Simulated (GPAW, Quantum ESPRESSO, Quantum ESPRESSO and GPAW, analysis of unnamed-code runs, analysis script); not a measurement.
# Do two programs agree on Si_N in AlN (P6_3mc)? (Quantum ESPRESSO and GPAW)

Aim: the levels of Si_N in AlN (P6_3mc) from two independent programs, on the same model: a cell of 72 host atoms with 1 N taken out and 1 Si put in. One script applies the same correction to both.

Method: two programs on one cell, in Quantum ESPRESSO and GPAW.

## Step 1: Starting point

The cell holds 72 atoms: 36 Al, 35 N and 1 Si. Its edges and angles: a = 9.345 Å, b = 9.345 Å, c = 9.978 Å, α = 90.0°, β = 90.0°, γ = 120.0°. It derives from AlN (space group P6_3mc). Nearest the centre at fractional (0.556, 0.444, 0.440): Si35 at 0.00 Å, Al58 at 1.89 Å, Al26 at 1.89 Å, Al34 at 1.89 Å, Al33 at 1.90 Å, N64 at 3.08 Å, N60 at 3.08 Å, N28 at 3.08 Å.

Coordinates:

```xyz
72
Lattice="9.3450 0.0000 0.0000 -4.6725 8.0930 0.0000 0.0000 0.0000 9.9778" Properties=species:S:1:pos:R:3 pbc="T T T"
Al    1.5575    0.8992    2.4901
Al    0.0000    1.7984    4.9845
N     1.5575    0.8992    4.3946
N     0.0000    1.7984    1.9002
Al    1.5575    0.8992    7.4790
Al    0.0000    1.7984    9.9734
N     1.5575    0.8992    9.3835
N     0.0000    1.7984    6.8891
Al    0.0000    3.5969    2.4901
Al   -1.5575    4.4961    4.9845
N     0.0000    3.5969    4.3946
N    -1.5575    4.4961    1.9002
Al    0.0000    3.5969    7.4790
Al   -1.5575    4.4961    9.9734
N     0.0000    3.5969    9.3835
N    -1.5575    4.4961    6.8891
Al   -1.5575    6.2945    2.4901
Al   -3.1150    7.1938    4.9845
N    -1.5575    6.2945    4.3946
N    -3.1150    7.1938    1.9002
Al   -1.5575    6.2945    7.4790
Al   -3.1150    7.1938    9.9734
N    -1.5575    6.2945    9.3835
N    -3.1150    7.1938    6.8891
Al    4.6725    0.8992    2.4901
Al    3.1150    1.7984    4.9845
N     4.6725    0.8992    4.3946
N     3.1150    1.7984    1.9002
Al    4.6725    0.8992    7.4790
Al    3.1150    1.7984    9.9734
N     4.6725    0.8992    9.3835
N     3.1150    1.7984    6.8891
Al    3.1150    3.5969    2.4901
Al    1.5575    4.4961    4.9845
Si    3.1150    3.5969    4.3946
N     1.5575    4.4961    1.9002
Al    3.1150    3.5969    7.4790
Al    1.5575    4.4961    9.9734
N     3.1150    3.5969    9.3835
N     1.5575    4.4961    6.8891
Al    1.5575    6.2945    2.4901
Al    0.0000    7.1938    4.9845
N     1.5575    6.2945    4.3946
N     0.0000    7.1938    1.9002
Al    1.5575    6.2945    7.4790
Al    0.0000    7.1938    9.9734
N     1.5575    6.2945    9.3835
N     0.0000    7.1938    6.8891
Al    7.7875    0.8992    2.4901
Al    6.2300    1.7984    4.9845
N     7.7875    0.8992    4.3946
N     6.2300    1.7984    1.9002
Al    7.7875    0.8992    7.4790
Al    6.2300    1.7984    9.9734
N     7.7875    0.8992    9.3835
N     6.2300    1.7984    6.8891
Al    6.2300    3.5969    2.4901
Al    4.6725    4.4961    4.9845
N     6.2300    3.5969    4.3946
N     4.6725    4.4961    1.9002
Al    6.2300    3.5969    7.4790
Al    4.6725    4.4961    9.9734
N     6.2300    3.5969    9.3835
N     4.6725    4.4961    6.8891
Al    4.6725    6.2945    2.4901
Al    3.1150    7.1938    4.9845
N     4.6725    6.2945    4.3946
N     3.1150    7.1938    1.9002
Al    4.6725    6.2945    7.4790
Al    3.1150    7.1938    9.9734
N     4.6725    6.2945    9.3835
N     3.1150    7.1938    6.8891
```

Known beforehand: the electronic dielectric constant, (4.51, 4.51, 4.73) along x, y and z, and the static one, (8.19, 8.19, 9.69) along x, y and z, from a response run on this crystal (DFPT, PBEsol, ph.x of Quantum ESPRESSO) at that run's own cell.

The cell's shortest repeat is 9.3 Å.

## Step 2: Quantum ESPRESSO: the charge states

Each charge needs its own total energy at its own relaxed structure. The first state starts from small random displacements of the atoms near the defect, and the others from the structure of a charge already relaxed. A uniform background keeps charged cells neutral.

Method: Quantum ESPRESSO plane-wave DFT, PBEsol, GBRV 1.5 PBEsol potentials. One state in full; the table below says how the others differ.

pw.in reads:

```
&CONTROL
  calculation = 'relax'
  prefix = 'pwscf'
  outdir = './tmp'
  pseudo_dir = './pseudo'
  tprnfor = .true.
  disk_io = 'low'
  nstep = 70
  forc_conv_thr = 0.00097
  etot_conv_thr = 0.0001
/
&SYSTEM
  ibrav = 0
  nat = 72
  ntyp = 3
  ecutwfc = 40
  ecutrho = 324
  nbnd = 148
  occupations = 'fixed'
  tot_charge = -1
  nosym = .true.
/
&ELECTRONS
  conv_thr = 7d-08
  electron_maxstep = 100
  mixing_beta = 0.5
/
&IONS
  ion_dynamics = 'bfgs'
/
ATOMIC_SPECIES
Al    26.9815 al_pbesol_v1.uspp.F.UPF
N     14.0070 n_pbesol_v1.2.uspp.F.UPF
Si    28.0850 si_pbesol_v1.uspp.F.UPF
CELL_PARAMETERS angstrom
   9.3449669907   -0.0000000009    0.0000000000
  -4.6724836458    8.0929788935    0.0000000000
   0.0000000000    0.0000000000    9.9778323650
ATOMIC_POSITIONS crystal
Al     0.2222222234    0.1111111100    0.2495607639
Al     0.1111111100    0.2222222234    0.4995607639
N      0.2247215599    0.1155493640    0.4439153571
[... 22 atom lines left out ...]
Al     0.4491063951    0.2215933415    0.4977920379
[... 6 atom lines left out ...]
Al     0.5577914973    0.4465290287    0.2449779022
Al     0.4464281264    0.5534227459    0.5032968407
Si     0.5585139965    0.4417212558    0.4424044920
N      0.4474908053    0.5593076032    0.1942665416
Al     0.5565793878    0.4399656997    0.7479563196
[... 2 atom lines left out ...]
N      0.4494695256    0.5582474264    0.6875287959
[... 2 atom lines left out ...]
N      0.5566543426    0.7734182409    0.4422222921
[... 14 atom lines left out ...]
Al     0.7829318351    0.5589413797    0.5022180874
[... 1 atom line left out ...]
N      0.7740225301    0.5544594044    0.1943505312
[... 3 atom lines left out ...]
N      0.7762016349    0.5519641731    0.6863669381
[... 7 atom lines left out ...]
N      0.7777777767    0.8888888900    0.6904392361
K_POINTS crystal
1
0.25 0.25 0.25 1.0
```

pp_potential.in reads:

```
&INPUTPP
  prefix = 'pwscf'
  outdir = './tmp'
  filplot = 'potential.dat'
  plot_num = 11
/
&PLOT
  nfile = 1
  filepp(1) = 'potential.dat'
  iflag = 3
  output_format = 6
  fileout = 'potential.cube'
/
```

The run is started by

```bash
> OMP_NUM_THREADS=1 mpirun -n 4 pw.x -in pw.in > pw.out
> OMP_NUM_THREADS=1 mpirun -n 4 pp.x -in pp_potential.in > pp_potential.out
```

Output:

```text
[shortened: banners, details of potentials and solvers, and blank lines are left out]
     bravais-lattice index     =            0
     lattice parameter (alat)  =      17.6594  a.u.
     unit-cell volume          =    5092.3587 (a.u.)^3
     number of atoms/cell      =           72
     number of atomic types    =            3
     number of electrons       =       288.00
     number of Kohn-Sham states=          148
     kinetic-energy cutoff     =      40.0000  Ry
     charge density cutoff     =     324.0000  Ry
     scf convergence threshold =      7.0E-08
     mixing beta               =       0.5000
     number of iterations used =            8  plain     mixing
     energy convergence thresh.=      1.0E-04
     force convergence thresh. =      9.7E-04
     Exchange-correlation= SLA  PW   PSX  PSC
                           (   1   4  10   8   0   0   0)
     nstep                     =           70
     crystal axes: (cart. coord. in units of alat)
               a(1) = (   1.000000  -0.000000   0.000000 )
[...]
total energy              =    -959.22098339 Ry
     estimated scf accuracy    <          1.5E-09 Ry
     iteration #  7     ecut=    40.00 Ry     beta= 0.50
[...]
k = 0.2500 0.4330 0.2341 ( 21770 PWs)   bands (ev):
    -7.8981  -7.6023  -7.5140  -7.4058  -7.1558  -7.0091  -6.7180  -6.7025
[...]
highest occupied, lowest unoccupied level (ev):     8.9894   11.9893
!    total energy              =    -959.22098339 Ry
     estimated scf accuracy    <          1.2E-10 Ry
[...]
convergence has been achieved in   7 iterations
     Forces acting on atoms (cartesian axes, Ry/au):
     atom    1 type  1   force =     0.00009078   -0.00031003    0.00004061
[...]
Total force =     0.004544     Total SCF correction =     0.000023
[...]
bfgs converged in  14 scf cycles and  13 bfgs steps
[...]
End of BFGS Geometry Optimization
     Final energy             =    -959.2209833929 Ry
[...]
ATOMIC_POSITIONS (crystal)
Al               0.2259727678        0.1126414377        0.2500852981
[...]
JOB DONE.
```

Elapsed: 12 min, on 4 MPI ranks of Arm Neoverse V1, shared host; peak memory 2.1 GiB; 49 min of CPU time.

The runs, on 4 MPI ranks of Arm Neoverse V1, shared host:

```csv
charge,moment held (μB),k-points,occupations,outcome,force calls,largest force component (eV/Å),time
−1,no spin,"one point at (¼, ¼, ¼)",fixed,converged,14,0.025,12 min
0,1,"one point at (¼, ¼, ¼)",fixed,converged,14,0.023,26 min
```

## Step 3: GPAW: the charge states

Each charge needs its own total energy at its own relaxed structure. GPAW starts from the structures that Quantum ESPRESSO relaxed in the same cell. A uniform background keeps charged cells neutral.

Method: GPAW plane-wave PAW DFT, PBEsol. One state in full; the table below says how the others differ.

run.py reads:

```python
import numpy as np
from ase.io import read, write
from ase.parallel import parprint, world
from gpaw import GPAW, PW
from gpaw import setup_paths
from ase.optimize import BFGS

setup_paths.insert(0, '.')
atoms = read('POSCAR')
calc = GPAW(mode=PW(550),
            xc='PBEsol',
            kpts=[[0.25, 0.25, 0.25]],
            charge=-1,
            occupations={'name': 'fermi-dirac', 'width': 0.001},
            nbands=152,
            convergence={'density': 1e-05, 'forces': 0.001},
            maxiter=150,
            symmetry='off',
            txt='gpaw.txt')
atoms.calc = calc
opt = BFGS(atoms, trajectory='relax.traj', logfile='-')
done = opt.run(fmax=0.025, steps=80)
parprint('Converged:', done)
energy = atoms.get_potential_energy()
forces = atoms.get_forces()
parprint(f'Energy: {energy:.6f} eV, largest force {np.linalg.norm(forces, axis=1).max():.4f} eV/A')
calc.write('gs.gpw')
write('final.xyz', atoms)
for s in range(calc.get_number_of_spins()):
    parprint('Levels (eV), spin', s, calc.get_eigenvalues(kpt=0, spin=s)[-16:].round(3))
field = calc.get_electrostatic_potential()
if world.rank == 0:
    np.save('potential.npy', field)
field = calc.get_pseudo_density()
if world.rank == 0:
    np.save('density.npy', field)
```

POSCAR reads:

```
Al N  Al N  Al N  Al N  Al N  Al N  Al N  Al N  Al Si N  Al N  Al N  Al N  Al N  Al N  Al N  Al N  Al N  Al N 
 1.0000000000000000
     9.3449669903622752   -0.0000000007526565    0.0000000000000000
    -4.6724836453524281    8.0929788937138198    0.0000000000000000
    -0.0000000000000000   -0.0000000000000000    9.9778323648025804
 Al  N   Al  N   Al  N   Al  N   Al  N   Al  N   Al  N   Al  N   Al  Si  N   Al  N   Al  N   Al  N   Al  N   Al  N   Al  N   Al  N   Al  N   Al  N  
   2   2   2   2   2   2   2   2   2   2   2   2   2   2   2   2   2   1   1   2   2   2   2   2   2   2   2   2   2   2   2   2   2   2   2   2   2
Direct
  0.2259727678210283  0.1126414376772119  0.2500852980586766
  0.1143719588990930  0.2235553185244340  0.4987516875471650
  0.2156981748947817  0.1033058197472628  0.4404039570896166
[... 7 atom lines left out ...]
  0.2158222462300438  0.4457883892197505  0.4404047463177239
[... 14 atom lines left out ...]
  0.4296142730907045  0.1912692937088027  0.5127101860219296
  0.5544340950843587  0.1025561650537248  0.4405049365273110
[... 5 atom lines left out ...]
  0.5560661313993145  0.4441332469766679  0.2133637526615521
  0.4301133913851255  0.5703711929734705  0.5123712144824657
  0.5566262088068421  0.4441141485073019  0.4368889345650966
[... 1 atom line left out ...]
  0.5560708854850673  0.4441512002788380  0.7326552119736994
[... 5 atom lines left out ...]
  0.5546805342246754  0.7846770788026196  0.4403650413273692
[... 14 atom lines left out ...]
  0.8094054159314752  0.5710775883276432  0.5127889052726958
  0.8979639902997371  0.4461098970449294  0.4404440390968772
[... 7 atom lines left out ...]
  0.8973281031345951  0.7849597924773080  0.4403782333699149
[... 4 atom lines left out ...]
  0.7781763895802476  0.8885612240083737  0.6901797540579379
```

The run is started by

```bash
> gpaw-setup -f PBEsol Al N Si
> OMP_NUM_THREADS=1 mpirun -n 4 gpaw python run.py > stdout
```

Output:

```text
[shortened: banners, details of potentials and solvers, and blank lines are left out]
Input parameters:
  mode=PW(ecut=550.0),
  charge=-1,
  convergence={'density': 1e-05, 'forces': 0.001},
  kpts=KPoints(kpts=array([[0.25, 0.25, 0.25]])),
  maxiter=150,
  nbands=152,
  occupations=Occupations(name='fermi-dirac', width=0.001),
  symmetry=Symmetry(point_group=False, time_reversal=False),
  xc=XC(name='PBEsol')
              AAl     AAli    AAl
Atoms  # Å, Bohr magnetons
|    | symbol |         x |        y |         z |    initial magnetic moments |
|  0 |     Al |  1.585393 | 0.911605 |  2.495309 | ( 0.0000,  0.0000,  0.0000) |
[...]
Unit cell  # Å
| periodic |         x |         y |        z |  lengths |     angles |
|      yes |  9.344967 | -0.000000 | 0.000000 | 9.344967 |  90.000000 |
|      yes | -4.672484 |  8.092979 | 0.000000 | 9.344967 |  90.000000 |
[...]
Fermi level: 8.360
[...]
| band index |      eig [eV] | occ [0-2] |
|          0 |        -8.870 |     2.000 |
[...]
Gap: 2.979 eV
[...]
Forces  # eV/Ang
|        x |        y |        z |
|  0.00327 | -0.00424 | -0.00145 |  # Al   0
[...]
SCF iterations
|iter     | |      energy | eigst |  dens |force |
[...]
Converged in 8 steps
[...]
Energy contributions relative to reference atoms: (reference = -296775.248018)
Energy contributions:
  Kinetic:         664.237119
  Coulomb:        -536.562726
  Zero:             -1.828756
  External:          0.000000
  Xc:             -658.225194
  Entropy:          -0.000000
[...]
Free energy:    -532.379557
  Extrapolated:   -532.379557
[...]
Fermi level: 8.360
[...]
| band index |      eig [eV] | occ [0-2] |
|          0 |        -8.872 |     2.000 |
[...]
Gap: 2.984 eV
[...]
Forces  # eV/Ang
|        x |        y |        z |
|  0.00765 |  0.00465 |  0.00717 |  # Al   0
[key lines of the parts left out:]
dipole moment: (1.180457, -5.824296, -27.760098)  # |e|*Ang
```

The runs, on 4 MPI ranks of Arm Neoverse V1, shared host:

```csv
charge,moment held (μB),k-points,occupations,outcome,force calls,largest force component (eV/Å)
−1,no spin,"one point at (¼, ¼, ¼)",0.001 eV wide,converged,5,0.024
0,1,"one point at (¼, ¼, ¼)",0.001 eV wide,converged,6,0.015
```

## Step 4: Corrections

A charged cell interacts with its periodic copies and the background. The energy of a point charge, screened by the host's static dielectric constant, removes the leading part. The potential at far atoms (Gaussian weight of 0.7 Å), less the host's and less the model's, gives a shift, which enters times the charge. Each program has its own host run, band edges and elemental references.

Quantum ESPRESSO, by state, in eV:

```csv
charge,moment (μB),"energy over the host, electrons at the valence top",point-charge term,shift at far sites,its spread,correction
−1,0,153.995,0.261,0.056,0.101,0.204
0,1,151.983,0.000,0.022,0.092,0.000
```

GPAW, by state, in eV:

```csv
charge,moment (μB),"energy over the host, electrons at the valence top",point-charge term,shift at far sites,its spread,correction
−1,0,13.296,0.261,0.038,0.106,0.223
0,1,11.296,0.000,0.002,0.093,0.000
```

## Step 5: Side by side

Gap and levels in eV, each from its own valence top; in brackets without the correction:

```csv
program,gap,(0/−1)
Quantum ESPRESSO,4.075,2.216 (2.012)
GPAW,4.046,2.223 (2.000)
```

Formation energies in eV, Fermi level at the valence top, the exchanged atoms taken from or given to their elements:

```csv
charge,Quantum ESPRESSO,GPAW,difference
0,8.747,8.669,-0.078
−1,10.963,10.892,-0.071
```

## Step 6: Outcome

```
difference in the gap                    : 0.029 eV
largest difference in a level            : 0.007 eV
largest difference in a formation energy : 0.078 eV
```

In words: The corrected levels differ by at most 0.007 eV, the gaps by 0.029 eV and the formation energies by 0.078 eV. Quantum ESPRESSO gives (0/−1) at 2.22 eV above the valence top, in a gap of 4.08 eV (charges −1 to 0 were run). GPAW gives (0/−1) at 2.22 eV above the valence top, in a gap of 4.05 eV (charges −1 to 0 were run). From the first structures the second relaxations gained at most 0.002 eV. The remarks that follow take the numbers of Quantum ESPRESSO. At this k-point the host supercell misses the unit cell's energy on a dense mesh by 0.016 eV an atom, so the levels may move on a mesh. At charge 0, the highest that was run, a filled one-electron level stands about 1.6 eV above the valence top, so further levels may lie in the gap at charges that weren't run. The potential shift scatters over the far sites; times the charge that is up to 0.10 eV, a measure of how far the corrections hold. The foreign element is taken from its own standard phase; compounds that it forms with the host's elements would lower its chemical potential, for oxides and fluorides by several eV, and raise these energies as much. The elemental reference is the N2 molecule, taken at 0 K, with no correction of the binding and no zero-point energy. Core time for the states listed: 2.5 h with Quantum ESPRESSO, the first from displaced ideal sites and the others chained to it, on shared hosts. Agreement tests the programs, not the model: both share the functional, the cell, the sampling and the correction. Keep in mind: one k-point off the zone centre stands for the whole zone; PBEsol makes the gap too small and tends to spread out bound carriers.

[Logs are printed without paths, hosts, clocks, repeated set-up lines and the standing remarks that a program may print on its own settings, such as how far it seeks lower states.]

[Hosts, paths, dates, database ids (printed as entryN), source tags and the programs' standing remarks are cut or masked in the printed files.]

[Where a table of states has a column of steps, it counts the stored structures, which are thinned; the runs took as many ionic steps or more.]

[For some hosts the program warned that the k-mesh of the response run may be too coarse for force constants and the static dielectric constant; such warnings are not shown here.]

[This study's Quantum ESPRESSO runs used version 7.5.]
